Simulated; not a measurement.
# The AlP/InP superlattice along [001]: levels across the interface, part 2 of 3

How do the two sides of the AlP/InP superlattice along [001] line up? Spin–orbit coupling is left out of the bands unless a step names it.

DFT, LDA, plane-wave PAW, scalar-relativistic; PAW set soft_1.

So far: Starting point; Relaxation.

### 3. Layer-resolved bands, DOS and potential

The main run: states along the in-plane path, weighed by the side they lie on, with the projected DOS and the planar potential.

Contents of input.yaml:

```yaml
crystal:
  lattice:
    - [4.0718743995, 0.0, 0.0]
    - [0.0, 4.0718743995, 0.0]
    - [0.0, 0.0, 21.904927777]
  atoms:
    - { symbol: Al, position: [0.0, 0.0, -0.0051971795] }
    - { symbol: P, position: [0.5, 0.0, 0.0525190394] }
    - { symbol: Al, position: [0.5, 0.5, 0.1102925194] }
    - { symbol: P, position: [0.0, 0.5, 0.1680778799] }
    - { symbol: Al, position: [0.0, 0.0, 0.2258617269] }
    - { symbol: P, position: [0.5, 0.0, 0.2836399215] }
    - { symbol: Al, position: [0.5, 0.5, 0.3413623738] }
    - { symbol: P, position: [0.0, 0.5, 0.3981615694] }
    - { symbol: In, position: [0.0, 0.0, 0.4661442864] }
    - { symbol: P, position: [0.5, 0.0, 0.5334459098] }
    - { symbol: In, position: [0.5, 0.5, 0.600765412] }
    - { symbol: P, position: [0.0, 0.5, 0.6680912536] }
    - { symbol: In, position: [0.0, 0.0, 0.7354139852] }
    - { symbol: P, position: [0.5, 0.0, 0.8027337195] }
    - { symbol: In, position: [0.5, 0.5, 0.8700300255] }
    - { symbol: P, position: [0.0, 0.5, 0.9380094718] }
kpoints:
  mp_grid: { grid: [6, 6, 2] }
scf:
  occupations: { method: fermi_dirac, width: 0.02 }
  n_extra_bands: 19
hamiltonian:
  xc: lda
  pseudopotentials: { kind: paw, paw: { folder: soft_1 }, xc_functional: pbe }
output:
  forces: true
  stress: true
  write_potential: true
  volumetric_format: []
  dos:
    projected: true
    de: 0.05
    e_range: [-30, 12]
    nscf_kmesh: { grid: [10, 10, 2] }
    method: { smearing: { sigma: 0.1, scheme: gaussian } }
  eigenstates:
    kpoints:
      - [0.5, 0.5, 0.0]
      - [0.46428571, 0.46428571, 0.0]
      - [0.42857143, 0.42857143, 0.0]
      - [0.39285714, 0.39285714, 0.0]
      - [0.35714286, 0.35714286, 0.0]
      - [0.32142857, 0.32142857, 0.0]
      # [... 26 more points ...]
      - [0.5, 0.4, 0.0]
      - [0.5, 0.45, 0.0]
    e_range: [-8.0, 6.0]
    unfold:
      supercell_matrix: [[1, 0, 0], [0, 1, 0], [0, 0, 1]]
      layers: { axis: 3, edges: [0.11294, 0.29058, 0.60323, 0.79058] }
```

The run is started by

```bash
$ dft run input.yaml --threads 4 --pin off --max-ram 11264MiB --backend cpu --events-out ev --progress --plain --runs-dir out
```

Numbers of over 12 decimals in the logs are rounded to 6 here.

What it wrote:

```text
Warning: the atoms were moved onto the symmetric positions of the space group found under crystal.symmetry.tolerance 1.0e-5 (fractional; no operation is sought that the atoms, as they stand in a round, miss by more than twice it, and no atom is moved by as much as it), and the run uses the moved positions. Before a round's move an operation carried an atom to 3.23e-4 Å from where it should land, the largest such dist [...]
[...]
Crystal: 16 atoms, lattice volume = 363.187 Å³
Basis set: ecut = 420 eV, 7129 PW (Γ)
Bands: 71, of which v1, the nominal top of the filled ones, is band 52 counted from 1 (51 counted from 0)
Symmetry: 8 space group operations
[...]
k-points: 20 of 72
[...]
SCF iter   1: F=—  HF=-29696.665659 eV  |F-HF|=—  |Δ(HF+E_count)|=         —  Δρ=3.80e-2  dr2=7.84e0  ethr=3.10e-3  ⟨swp⟩=9.1  Hψ=7405  notcnv=0  defer=46
[...]
SCF iter   8: F=-29694.165803 eV  HF=-29694.165803 eV  |F-HF|=7.60e-9  |Δ(HF+E_count)|=   8.60e-9  Δρ=1.63e-6  dr2=1.24e-8  ethr=9.62e-11  ⟨swp⟩=22.8  Hψ=13230  notcnv=0
SCF 1 converged in 8 iterations: F = -29694.165803 eV  dr2 = 1.24e-8
[...]
NSCF: frozen V_eff on 42 k-points
[...]
SCF converged after 8 iterations
Free energy (F): -29694.165803 eV
[...]
Internal energy: -29694.165803 eV  (E = F + TS)
E sigma→0 (E₀):  -29694.165803 eV
Fermi energy:    6.541538 eV
[...]
--- Forces (eV/Å), atoms counted from 1 ---
  atom   1  Al     0.00000000    -0.00000000    -0.00020494
  atom   2  P     -0.00000000    -0.00000000    -0.00045023
  atom   3  Al     0.00000000     0.00000000     0.00043780
  atom   4  P     -0.00000000    -0.00000000     0.00000000
  atom   5  Al     0.00000000     0.00000000    -0.00043780
  atom   6  P     -0.00000000     0.00000000     0.00045023
  atom   7  Al     0.00000000     0.00000000     0.00020494
  atom   8  P     -0.00000000     0.00000000     0.00009011
  atom   9  In     0.00000000     0.00000000    -0.00017453
  atom  10  P     -0.00000000    -0.00000000     0.00095222
  atom  11  In     0.00000000    -0.00000000    -0.00062612
  atom  12  P     -0.00000000     0.00000000     0.00000000
  atom  13  In     0.00000000     0.00000000     0.00062612
  atom  14  P     -0.00000000     0.00000000    -0.00095222
  atom  15  In     0.00000000     0.00000000     0.00017453
  atom  16  P     -0.00000000    -0.00000000    -0.00009011
  max |Σ_I F_I| component: 1.07e-16 eV/Å
--- Stress (GPa, compression-positive) ---
       -2.319958       0.000000       0.000000
        0.000000      -2.319958       0.000000
        0.000000       0.000000      -0.000256
  P = ⅓ Tr σ = -1.5467 GPa (-15.467 kbar)
--- Band table (eV; the first three rows and the last of 20) ---
  k-point 0: bands = [... 48 lower, 5.4594, 6.0311, 6.0553, 6.0553, 7.0123, 7.3080, 7.4412, 7.7423, ... 15 higher]
  k-point 1: bands = [... 48 lower, 5.6152, 5.6558, 6.0164, 6.0164, 7.0413, 7.2827, 7.5834, 7.8446, ... 15 higher]
  k-point 2: bands = [... 48 lower, 5.5475, 5.6621, 5.6887, 5.9737, 7.4215, 7.9487, 8.1085, 8.3569, ... 15 higher]
  k-point 19: bands = [... 48 lower, 3.7515, 3.7638, 3.7823, 3.7823, 7.8124, 7.8282, 7.9897, 8.0168, ... 15 higher]
```

The job ended after 43 s (4 threads of Intel Xeon Platinum 8488C (Sapphire Rapids), shared host; peak memory 1.4 GiB; 2.8 min of CPU time).

In the SCF lines HF is the Harris–Foulkes energy and dr2 the Hartree energy of the density residual, in eV; the loop may stop once dr2 is under the threshold and the program's other checks hold. Hψ counts applications of the Hamiltonian.

This step gave:

- symmetry operations: 8
- gap on the k-mesh: 0.9570 eV
- zero of energy: valence-band maximum
- share of occupied states in no projected shell: 0.0039 of the occupied states in the window

A(k,E), total over k along the path and E. Zero: valence-band maximum.

Ten even steps from '0' (0.0 eV⁻¹) to '9' (14.3 eV⁻¹), each cell a mean:
```
01431224663223334553222224684235310
23223335557444344211000000133411332
32134554454532323231112222333121013
45533211113344444433322444334555654
21222100001232223333344212100013212
22100000000123332111000110000000122
00000000000001111000000000000000000
00000000000000000000000000000000000
00000000002343333221100000000000000
00000001343224444444433453100000000
00000145323542222225566424653000000
00026753322145564442233687545652000
57874222134643335322224201454359965
98544322444333333443310122236632589
43432234442222222122111000000244434
00122234202200000201201000000000000
00000220220001110021020111000000000
00013322112111111222213211222200000
45664432211100000112243344445688644
54211000000000000000001222211000245
00000000000000000000000000000000000
00000000000000000000000000000000000
```
Columns: k along the path (Å⁻¹) from 0 to 2.63; rows upwards: E (eV) from -7.21 to 4.34.

A(k,E), AlP middle over k along the path and E. Zero: valence-band maximum.

Ten even steps from '_' (0.01 eV⁻¹) to '@' (3.41 eV⁻¹), each cell a mean:
```
__..--::....::==##++--::..::::::::==--::::========++++**==..::==::..__
::::..::--::--++++==++==========--..__..____________..--::::..__::::::
......::::----..----::--::..::..::::--..............--==--....____....
------::::..______::--..::::::::::--::::::..::--====--..::==----------
......::..__________::--........::::..::--==--......________..::......
::::..________________::==------::::....________..______________....::
__________________________::::::..____________________________________
______________________________________________________________________
____________________..................________________________________
________________::--::....------::::--::::......::::..________________
__________..--==::..--==--::::..::::::====++++::....::----____________
______::++**==::::::::..--======------::::--==##@@%%==::--++++::______
++++****--..::::..::--==--::::::==--::------==::__..++++::::--##**++++
++++==::::......::::----==++++++======--::..____......--**==....--++++
++==--......::::==++==----::::::::....::....______________--====----++
____..::------++::..::::__________::____..__..__________________..____
__________..::__..::____..........__::..__..__........________________
________--::::::::::::....______..::::----..--::..::::----::__________
====++++==--::..______________________..::----::--------==++####++====
----::..______________________________________..........________::----
______________________________________________________________________
______________________________________________________________________
```
Columns: k along the path (Å⁻¹) from 0 to 2.63; rows upwards: E (eV) from -7.21 to 4.34.

A(k,E), InP middle over k along the path and E. Zero: valence-band maximum.

Ten even steps from '0' (0.01 eV⁻¹) to '9' (3.31 eV⁻¹), each cell a mean:
```
00321211352123333452111002353234200
12223223226322122300000000012311321
32123443333532223110011111112121013
44432211112244443333211222233454554
11211100000122222222222111100002111
11000000000001110000000010000000011
00000000000000000000000000000000000
00000000000000000000000000000000000
00000000001244343322110000000000000
00000001233212223333333563000000000
00000124322321111124455314641000000
00014542221134554332210132245441000
35752222135643234210012100123347753
97444323433100000232210112223443479
11222222220011111011111000000012211
00000011101100000100200000000000000
00000110110000000010020000000000000
00012111000000000001102211111100000
23443222211111111112233344445566532
43211000000000000000011111110000134
00000000000000000000000000000000000
00000000000000000000000000000000000
```
Columns: k along the path (Å⁻¹) from 0 to 2.63; rows upwards: E (eV) from -7.21 to 4.34.

Peaks of A(k,E) at the labelled points: for each region the eleven nearest the zero at most, each over 6 % of that point's highest, and the highest may be left out; weight and spread sum the levels within three half widths or 0.3 eV, so near peaks share levels. Peaks of the spectral function, the first 40 of 86 rows:

| point | weight on | E (eV) | A (1/eV) | weight near the peak | rms spread of levels (eV) |
| --- | --- | --- | --- | --- | --- |
| M | total | -3.29 | 9.438 | 4 | 0.122 |
| M | total | -3.05 | 10.36 | 4 | 0.122 |
| M | total | -2.69 | 29.87 | 8 | 0.028 |
| M | total | -2.19 | 16.62 | 4 | 0.005 |
| M | total | 1.53 | 8.195 | 2 | 0 |
| M | total | 2.25 | 8.689 | 2 | 0 |
| M | total | 2.67 | 16.31 | 4 | 0.006 |
| M | total | 3.25 | 9.562 | 4 | 0.097 |
| M | total | 3.43 | 9.438 | 4 | 0.097 |
| M | AlP middle | -5.49 | 2.939 | 0.973 | 0.1 |
| M | AlP middle | -3.29 | 3.014 | 1.226 | 0.121 |
| M | AlP middle | -3.05 | 2.613 | 1.226 | 0.121 |
| M | AlP middle | -2.69 | 3.381 | 0.866 | 0.028 |
| M | AlP middle | -2.19 | 4.036 | 0.995 | 0.005 |
| M | AlP middle | 1.53 | 1.801 | 0.444 | 0 |
| M | AlP middle | 2.25 | 1.145 | 0.256 | 0 |
| M | AlP middle | 2.67 | 2.68 | 0.659 | 0.005 |
| M | AlP middle | 3.43 | 2.315 | 0.715 | 0.082 |
| M | InP middle | -3.29 | 0.589 | 0.288 | 0.114 |
| M | InP middle | -3.05 | 1.198 | 0.288 | 0.114 |
| M | InP middle | -2.67 | 7.883 | 2.025 | 0.015 |
| M | InP middle | -2.21 | 2.005 | 0.454 | 0.005 |
| M | InP middle | 1.53 | 1.197 | 0.288 | 0 |
| M | InP middle | 2.25 | 1.907 | 0.444 | 0 |
| M | InP middle | 2.67 | 3.294 | 0.805 | 0.004 |
| M | InP middle | 3.25 | 2.347 | 0.777 | 0.09 |
| M | InP middle | 3.43 | 1.343 | 0.777 | 0.09 |
| Γ | total | -2.13 | 9.075 | 2 | 0 |
| Γ | total | -1.67 | 10.74 | 5 | 0.093 |
| Γ | total | -1.51 | 13.17 | 6 | 0.118 |
| Γ | total | -0.81 | 9.299 | 4 | 0.114 |
| Γ | total | -0.59 | 9.315 | 4 | 0.114 |
| Γ | total | -0.01 | 12.08 | 3 | 0.011 |
| Γ | total | 0.97 | 4.694 | 2 | 0.148 |
| Γ | total | 1.27 | 5.846 | 2 | 0.067 |
| Γ | total | 1.37 | 5.897 | 2 | 0.067 |
| Γ | total | 1.71 | 8.386 | 2 | 0.017 |
| Γ | total | 2.21 | 5.793 | 3 | 0.118 |
| Γ | AlP middle | -2.13 | 1.346 | 0.281 | 0 |
| Γ | AlP middle | -1.69 | 1.909 | 0.781 | 0.091 |

The DOS has structure finer than the step of the table below, so its rows give means over 0.5 eV, whole bins alone (the curve runs from -16.0 to 4.06 eV). Peaks (eV: height): total -13.94: 123, -5.64: 15.3; P 3p -5.54: 7.53, -1.94: 9.82, -1.24: 9.45, -0.94: 7.84; P 3s -14.24: 1.59, -9.64: 7.53, 2.76: 1.84; Al 3p -9.64: 1.98, -1.94: 1.85, 2.76: 2.39, 3.26: 2.00; In 5p -9.24: 1.58, -2.64: 1.66, -2.34: 1.92, 2.76: 2.33.

Table of DOS by E, zero at the valence-band maximum; means over each step; 7 of 8 lines; values in states/eV/cell:

| E (eV) | total | P 3p | P 3s | Al 3p | In 5p | In 5s | Al 3s |
| --- | --- | --- | --- | --- | --- | --- | --- |
| -15.0 | 0 | 0 | 0 | 0 | 0 | 0 | 0 |
| -14.5 | 5.17 | 0.0159 | 0.247 | 0.00229 | 0.0462 | 0.00864 | 9.8e-4 |
| -14.0 | 73.1 | 0.511 | 0.537 | 0.0250 | 0.105 | 0.0249 | 0.00694 |
| -13.5 | 1.73 | 0.00365 | 1.3e-4 | 1.2e-4 | 4.5e-4 | 3.7e-5 | 9.7e-6 |
| -13.0 | 0 | 0 | 0 | 0 | 0 | 0 | 0 |
| -12.5 | 0 | 0 | 0 | 0 | 0 | 0 | 0 |
| -12.0 | 0.00966 | 5.5e-5 | 0.00511 | 2.0e-4 | 1.5e-4 | 0.00121 | 0.00288 |
| -11.5 | 1.23 | 0.0228 | 0.623 | 0.0921 | 0.0539 | 0.174 | 0.256 |
| -11.0 | 3.09 | 0.0971 | 1.52 | 0.376 | 0.253 | 0.379 | 0.415 |
| -10.5 | 5.00 | 0.171 | 2.57 | 0.737 | 0.479 | 0.459 | 0.475 |
| -10.0 | 9.03 | 0.236 | 5.13 | 1.46 | 0.840 | 0.584 | 0.552 |
| -9.5 | 10.3 | 0.168 | 6.26 | 1.37 | 1.37 | 0.491 | 0.218 |
| -9.0 | 3.36 | 0.0272 | 2.11 | 0.147 | 0.775 | 0.0753 | 0.0187 |
| -8.5 | 0.00273 | 0 | 0.00175 | 8.0e-6 | 7.7e-4 | 1.3e-5 | 0 |
| -8.0 | 0 | 0 | 0 | 0 | 0 | 0 | 0 |
| -7.5 | 0 | 0 | 0 | 0 | 0 | 0 | 0 |
| -7.0 | 0 | 0 | 0 | 0 | 0 | 0 | 0 |
| -6.5 | 0 | 0 | 0 | 0 | 0 | 0 | 0 |
| -6.0 | 1.06 | 0.535 | 0.0173 | 0.0500 | 0.0569 | 0.281 | 0.107 |
| -5.5 | 12.6 | 6.31 | 0.392 | 0.554 | 0.548 | 3.04 | 1.66 |
| -5.0 | 7.59 | 3.90 | 0.524 | 0.449 | 0.298 | 0.955 | 1.39 |
| -4.5 | 3.61 | 1.86 | 0.411 | 0.217 | 0.154 | 0.451 | 0.467 |
| -4.0 | 2.59 | 1.37 | 0.335 | 0.195 | 0.108 | 0.291 | 0.252 |
| -3.5 | 6.39 | 3.79 | 0.303 | 1.20 | 0.566 | 0.244 | 0.226 |
| -3.0 | 9.67 | 5.91 | 0.296 | 1.42 | 1.40 | 0.260 | 0.278 |
| -2.5 | 11.3 | 7.26 | 0.250 | 1.60 | 1.57 | 0.244 | 0.227 |
| -2.0 | 13.4 | 9.15 | 0.202 | 1.74 | 1.74 | 0.194 | 0.179 |
| -1.5 | 12.2 | 8.82 | 0.143 | 1.29 | 1.50 | 0.140 | 0.102 |
| -1.0 | 9.81 | 7.54 | 0.0834 | 0.736 | 1.16 | 0.0739 | 0.0559 |
| -0.5 | 4.86 | 3.96 | 0.0304 | 0.218 | 0.509 | 0.0231 | 0.0161 |
| 0.0 | 0.988 | 0.856 | 0.00307 | 0.0179 | 0.0832 | 0.00168 | 0.00117 |
| 0.5 | 7.0e-4 | 4.0e-4 | 4.5e-5 | 1.6e-4 | 4.1e-5 | 1.2e-5 | 1.3e-5 |
| 1.0 | 0.187 | 0.0136 | 0.0262 | 0.0966 | 0.00445 | 0.00470 | 0.0226 |
| 1.5 | 1.06 | 0.109 | 0.178 | 0.370 | 0.102 | 0.0641 | 0.124 |
| 2.0 | 4.96 | 0.700 | 0.858 | 1.09 | 0.747 | 0.544 | 0.489 |
| 2.5 | 10.7 | 1.99 | 1.55 | 1.82 | 1.73 | 1.39 | 0.928 |
| 3.0 | 11.6 | 2.55 | 1.35 | 1.85 | 1.75 | 1.47 | 1.04 |
| 3.5 | 8.73 | 2.07 | 0.783 | 1.45 | 1.27 | 0.783 | 0.905 |

Sums over each group's atoms; a table of it gives point samples, which can step over narrow peaks. DOS of the group against E, zero at the valence-band maximum; 7 of 16 lines; values in states/eV:

| E (eV) | other atoms: P 3p | other atoms: P 3s | other atoms: Al 3p | other atoms: In 5p | AlP middle: P 3p | InP middle: P 3p | other atoms: In 5s |
| --- | --- | --- | --- | --- | --- | --- | --- |
| -15 | 0 | 0 | 0 | 0 | 0 | 0 | 0 |
| -14 | 0.634 | 0.257 | 0.0272 | 0.0559 | 8.0e-6 | 0.226 | 0.0132 |
| -13 | 0 | 0 | 0 | 0 | 0 | 0 | 0 |
| -12 | 0 | 1.5e-5 | 0 | 0 | 0 | 0 | 4.2e-6 |
| -11 | 0.0759 | 1.17 | 0.293 | 0.195 | 0.0154 | 0.00977 | 0.286 |
| -10 | 0.179 | 3.76 | 1.08 | 0.606 | 0.0286 | 0.0266 | 0.438 |
| -9 | 0.0141 | 1.26 | 0.0723 | 0.496 | 4.2e-4 | 0.00388 | 0.0387 |
| -8 | 0 | 0 | 0 | 0 | 0 | 0 | 0 |
| -7 | 0 | 0 | 0 | 0 | 0 | 0 | 0 |
| -6 | 0.0653 | 0.00104 | 0.00641 | 0.00628 | 0.0126 | 0.00675 | 0.0286 |
| -5 | 2.69 | 0.371 | 0.297 | 0.219 | 0.615 | 0.261 | 0.692 |
| -4 | 1.07 | 0.283 | 0.124 | 0.0834 | 0.186 | 0.177 | 0.247 |
| -3 | 4.70 | 0.271 | 1.11 | 1.10 | 0.776 | 0.749 | 0.228 |
| -2 | 7.17 | 0.166 | 1.39 | 1.36 | 1.30 | 1.15 | 0.151 |
| -1 | 5.54 | 0.0601 | 0.509 | 0.853 | 0.851 | 0.904 | 0.0507 |
| 0 | 0.569 | 0.00143 | 0.00986 | 0.0530 | 0.0388 | 0.177 | 8.6e-4 |
| 1 | 0.00474 | 0.0145 | 0.0522 | 0.00263 | 0.00143 | 1.2e-4 | 0.00383 |
| 2 | 0.511 | 0.615 | 0.847 | 0.594 | 0.0845 | 0.0591 | 0.358 |
| 3 | 1.91 | 1.00 | 1.30 | 1.31 | 0.224 | 0.427 | 1.17 |
| 4 | 1.62 | 0.400 | 1.89 | 1.32 | 0.281 | 0.289 | 0.432 |

Simulated valence spectra by photon energy, shown to 13 eV, since a deeper line would dwarf them at some energies; the 100 % can be that line's tail at the edge; this run's widths, added to any smearing of the DOS itself: Gaussian 0.2 eV, Lorentzian 0.1 eV plus 0.03 an eV of depth. Table of intensity by binding energy, zero at the valence-band maximum; values in % of the maximum within 13 eV:

| binding energy (eV) | 21.2 eV | 40.8 eV | 1486.7 eV | 2150 eV | 5414.7 eV |
| --- | --- | --- | --- | --- | --- |
| -1.0 | 1.08 | 0.876 | 0.852 | 0.880 | 0.639 |
| -0.5 | 1.88 | 1.16 | 1.09 | 1.12 | 0.823 |
| 0.0 | 11.4 | 4.11 | 3.43 | 3.34 | 2.25 |
| 0.5 | 43.0 | 13.5 | 11.0 | 10.7 | 7.57 |
| 1.0 | 78.2 | 24.1 | 19.6 | 19.3 | 14.7 |
| 1.5 | 92.7 | 29.0 | 23.8 | 24.0 | 19.6 |
| 2.0 | 99.1 | 31.9 | 26.4 | 27.2 | 23.5 |
| 2.5 | 79.8 | 26.9 | 23.3 | 24.6 | 22.8 |
| 3.0 | 67.8 | 24.2 | 22.0 | 23.7 | 23.1 |
| 3.5 | 42.7 | 17.7 | 16.2 | 17.6 | 17.8 |
| 4.0 | 20.4 | 11.2 | 12.6 | 14.6 | 16.7 |
| 4.5 | 24.2 | 13.7 | 16.1 | 18.9 | 22.5 |
| 5.0 | 42.8 | 22.7 | 26.7 | 31.6 | 39.3 |
| 5.5 | 57.9 | 28.1 | 38.3 | 47.4 | 67.5 |
| 6.0 | 12.6 | 7.53 | 10.0 | 12.1 | 16.2 |
| 6.5 | 3.12 | 3.73 | 4.35 | 4.90 | 4.97 |
| 7.0 | 1.78 | 3.59 | 4.06 | 4.45 | 3.93 |
| 7.5 | 1.45 | 4.11 | 4.65 | 5.10 | 4.32 |
| 8.0 | 1.61 | 5.30 | 6.16 | 6.83 | 5.93 |
| 8.5 | 2.85 | 8.62 | 10.6 | 12.1 | 11.3 |
| 9.0 | 12.0 | 27.5 | 36.7 | 43.4 | 45.0 |
| 9.5 | 22.7 | 53.4 | 72.6 | 87.2 | 94.6 |
| 10.0 | 19.9 | 48.9 | 65.8 | 79.0 | 86.7 |
| 10.5 | 13.0 | 34.7 | 45.5 | 54.0 | 57.7 |
| 11.0 | 7.32 | 27.8 | 34.7 | 40.1 | 40.1 |
| 11.5 | - | 25.0 | 28.4 | 31.1 | 25.8 |
| 12.0 | - | 29.5 | 30.5 | 31.3 | 19.2 |
| 12.5 | - | 49.3 | 49.7 | 49.9 | 27.3 |

Maxima picked by a test of local sharpness, so broad peaks and shoulders can be missing; peaks within 0.45 eV of a curve's cut are left out. Valence peaks, by row:

| photon energy (eV) | binding energy (eV) | height (% of the maximum within 13 eV) | main shell | its share (%) |
| --- | --- | --- | --- | --- |
| 21.2 | 9.611 | 23.39 | P 3s | 43.27 |
| 21.2 | 5.411 | 59.3 | P 3p | 80.49 |
| 21.2 | 1.911 | 100 | P 3p | 82.64 |
| 21.2 | 1.361 | 93.06 | P 3p | 84.25 |
| 40.8 | 14.01 | 1288 | In 4d | 99.74 |
| 40.8 | 9.661 | 55.94 | P 3s | 63.01 |
| 40.8 | 5.411 | 29.22 | P 3p | 41.59 |
| 40.8 | 1.961 | 32.03 | P 3p | 65.44 |
| 1487 | 14.01 | 1284 | In 4d | 99.65 |
| 1487 | 9.661 | 75.97 | P 3s | 70.1 |
| 1487 | 5.511 | 38.7 | In 5s | 42.96 |
| 1487 | 2.011 | 26.55 | P 3p | 50.57 |
| 2150 | 14.01 | 1281 | In 4d | 99.57 |
| 2150 | 9.661 | 91.39 | P 3s | 72.02 |
| 2150 | 5.511 | 48 | In 5s | 51.46 |
| 2150 | 2.961 | 23.89 | P 3p | 30.38 |
| 2150 | 2.211 | 27.35 | P 3p | 37.33 |
| 2150 | 2.061 | 27.35 | P 3p | 39.51 |
| 5415 | 14.01 | 665.6 | In 4d | 99.06 |
| 5415 | 9.661 | 100 | P 3s | 75.37 |
| 5415 | 5.511 | 68.73 | In 5s | 71.17 |
| 5415 | 2.961 | 23.27 | In 5p | 30.9 |
| 5415 | 2.261 | 24.9 | In 5p | 36.23 |

(Continued in part 3 of 3.)

[Logs are printed without paths, hosts, clocks, repeated set-up lines and the standing remarks that a program may print on its own settings, such as how far it seeks lower states.]

[Hosts, paths, dates, database ids (printed as entryN), source tags and the programs' standing remarks are cut or masked in the printed files.]

[Maps of the electrostatic potential energy from the program leave out the sawtooth potential of an applied field or a dipole correction, so their vacuum need not be flat; work functions include it.]
